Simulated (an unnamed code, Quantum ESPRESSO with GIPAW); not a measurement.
# 23Na: structure against shift in 9 solids

All values are calculated: GIPAW with PBEsol, plane-wave PAW files from pslibrary 1.0.0 recipes, without spin-orbit coupling (Quantum ESPRESSO with GIPAW, a patched development version); field gradients by the unnamed code, PAW set soft_2. Shifts follow from reference lines fitted to measured solids with this functional and these files. 23Na: δ = (539.3 − σ), zero at aqueous Na+, fitted to 4 measured values, from Na2Si2O5, NaCl, NaF and NaI, with a scatter of 2.1 ppm r.m.s., on σ without the shape term. Kinds of site that fitted badly were split off after the misses were seen, so the scatter is that of the points kept. Spans are on the shift scale, from tensors without the shape term.

Some cells are computed entries of the Materials Project and may be hypothetical forms.

One Na site from each crystal (a cation's neighbours lie within 1.2 to 1.3 times its shortest bond, with room for larger anions, an anion's are the cations that count it, and covalent partners count by their radii):

```
 crystal  space group  surroundings  neighbours  mean bond (Å)  δ_iso (ppm)  span (ppm)  |C_Q| (MHz)
    NaOH       P2_1/m          NaO5           5          2.404         21.4        14.5         3.83
    NaOH           Cm          NaO5           5          2.482         19.5        25.3         5.14
Na2Si2O5         Pbcn          NaO5           5          2.375         17.4        20.1            -
 Na3YCl6        Fm-3m         NaCl6           6          2.647         16.5         0.0         0.00
 Na3ScF6        Fm-3m          NaF6           6          2.214          3.4         0.0         0.00
 Na2PHO4       P2_1/c          NaO6           6          2.458         -7.6        15.4            -
 K2NaYF6        Fm-3m          NaF6           6          2.299         -7.9         0.0         0.00
```

Ranges by kind of site: O5: 17.4 to 21.4 ppm (3 sites); F6: -7.9 to 3.4 ppm (2 sites).

Q: What do these two sites give?

```
 crystal  space group  surroundings  neighbours  mean bond (Å)
Na3ScCl6        Fm-3m         NaCl6           6          2.701
 Na3YCl6          R-3         NaCl6           6          2.847
```

Calculated:

```
 crystal  space group  surroundings  neighbours  mean bond (Å)  δ_iso (ppm)  span (ppm)  |C_Q| (MHz)
Na3ScCl6        Fm-3m         NaCl6           6          2.701          5.0         0.0         0.00
 Na3YCl6          R-3         NaCl6           6          2.847         -3.9        14.3         0.97
```

Na3ScCl6 (Fm-3m) differs by 11.5 ppm from the one listed site of the same kind. Na3YCl6 (R-3) differs by 20.4 ppm from the one listed site of the same kind.

Wall times in the study that this comes from, which may hold more runs than are used here, on shared hosts:

| program | run | level | formula | atoms | k-mesh | cutoff | hardware | runs | wall time |
| --- | --- | --- | --- | --- | --- | --- | --- | --- | --- |
| unnamed code | SCF and fields at the nuclei | PBEsol | NaHF2 | 4 | 5×5×6 | 420 eV | 4 threads of Intel Xeon Platinum 8559C (Emerald Rapids) | 1 | 0.55 s |
| unnamed code | SCF and fields at the nuclei | PBEsol | various | 10 to 14 | 3×3×3 to 5×5×4 | 420 eV | 4 threads of Arm Neoverse V1 | 4 | 1.4 to 1.9 s each |
| unnamed code | SCF and fields at the nuclei | PBEsol | NaHO | 6 | 5×5×5 | 420 eV | 4 threads of Arm Neoverse V2 | 1 | 1.3 s |
| unnamed code | SCF and fields at the nuclei | PBEsol | Na3YCl6 | 10 | 3×3×3 | 420 eV | 4 threads of AMD EPYC 9R45 (Zen 5) | 2 | 0.63 to 0.82 s each |
| unnamed code | SCF and fields at the nuclei | PBEsol | NaHO | 6 | 5×5×3 | 420 eV | 2 threads of Arm Neoverse V2 | 1 | 1.3 s |
| unnamed code | SCF and fields at the nuclei | PBEsol | NaBH4; Na3PS4; Na3ScF6 | 8 to 12 | 4×4×3 to 6×6×6 | 420 eV | 4 threads of Intel Xeon Platinum 8488C (Sapphire Rapids) | 3 | 0.72 to 2 s each |
| unnamed code | SCF and fields at the nuclei | PBEsol | Cs2NaGaF6; NaHO | 6 to 10 | 4×4×4 to 5×5×7 | 420 eV | 4 threads of AMD EPYC 7R43 (Zen 3) | 2 | 0.63 to 2 s each |

Each time is that of one step. Some steps read the files of earlier runs, which need not all be listed here.

[Logs are printed without paths, hosts, clocks, repeated set-up lines and the standing remarks that a program may print on its own settings, such as how far it seeks lower states.]

[Hosts, paths, dates, database ids (printed as entryN), source tags and the programs' standing remarks are cut or masked in the printed files.]

[This study's Quantum ESPRESSO runs used a patched development version (8.0dev).]
